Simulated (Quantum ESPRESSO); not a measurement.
## HfN: pressure against volume, fitted and tested on a withheld row

The database entry behind the starting cell differs from later determinations by our own check (about 0.3 % short), so it need not match the best structure at ambient conditions.

System: HfN, 1 Hf and 1 N in the cell, space group Fm-3m. From the study “HfN (Fm-3m): phonon frequency against volume, with a fit”.

Method: DFT LDA, scalar-relativistic, plane waves, PseudoDojo norm-conserving pseudopotentials (Quantum ESPRESSO 7.5). Settings shared by all rows: cutoff 92 Ry, 16×16×16 k-mesh, Marzari-Vanderbilt occupations, smearing width 0.02 Ry, SCF threshold 1.00e-12 Ry. This run has no spin polarisation although its electron count is odd.

Each row is one run; the cell is scaled evenly and the fractional positions agree within 0.0002.

Computed values, one withheld (times on 4 MPI ranks of Arm Neoverse V1, shared host):

```tsv
volume (Å³/atom)	pressure (GPa)	time
10.331	?	20 s
10.551	13.81	22 s
10.771	6.52	26 s
10.991	-0.04	26 s
11.211	-5.94	28 s
11.43	-11.24	30 s
11.65	-16.01	30 s
```

**Question.** Fit the rows given and predict the pressure at volume = 10.331 Å³/atom.

**Law.** The bulk modulus is B = −dP/d ln V, and it changes with volume, so the pressure is fitted as a parabola in u = ln(V/10.991). In symbols, P = c0 + c1 u + c2 u², with pressure in GPa.

**Fit.** Least squares on 6 rows gives c0 = -0.029646, c1 = -311.932 and c2 = 647.557.

```tsv
volume (Å³/atom)	u	computed	fit	computed − fit
10.551	-0.040856	13.81	13.796	0.014
10.771	-0.020219	6.52	6.542	-0.022
10.991	0	-0.04	-0.030	-0.010
11.211	0.019819	-5.94	-5.957	0.017
11.43	0.039165	-11.24	-11.253	0.013
11.65	0.058229	-16.01	-15.998	-0.012
```

At V = 10.991, where u = 0, the slope gives B = −dP/d ln V = 312 GPa. The fit crosses zero pressure at u = -9.5e-5, V = 10.99 Å³/atom.

**Prediction.** At volume = 10.331 Å³/atom, u = -0.061928, so the law predicts 21.771 GPa. The computed value is 21.92 GPa, 0.149 above the prediction (0.7 % of it). The row lies beyond the fitted rows, so this is an extrapolation. The miss is 9.6 times the rms residual of the fit, 0.015.

[Host names and launcher messages were left out of these logs when they were recorded.]

[Logs are printed without paths, hosts, clocks, repeated set-up lines and the standing remarks that a program may print on its own settings, such as how far it seeks lower states.]

[Hosts, paths, dates, database ids (printed as entryN), source tags and the programs' standing remarks are cut or masked in the printed files.]
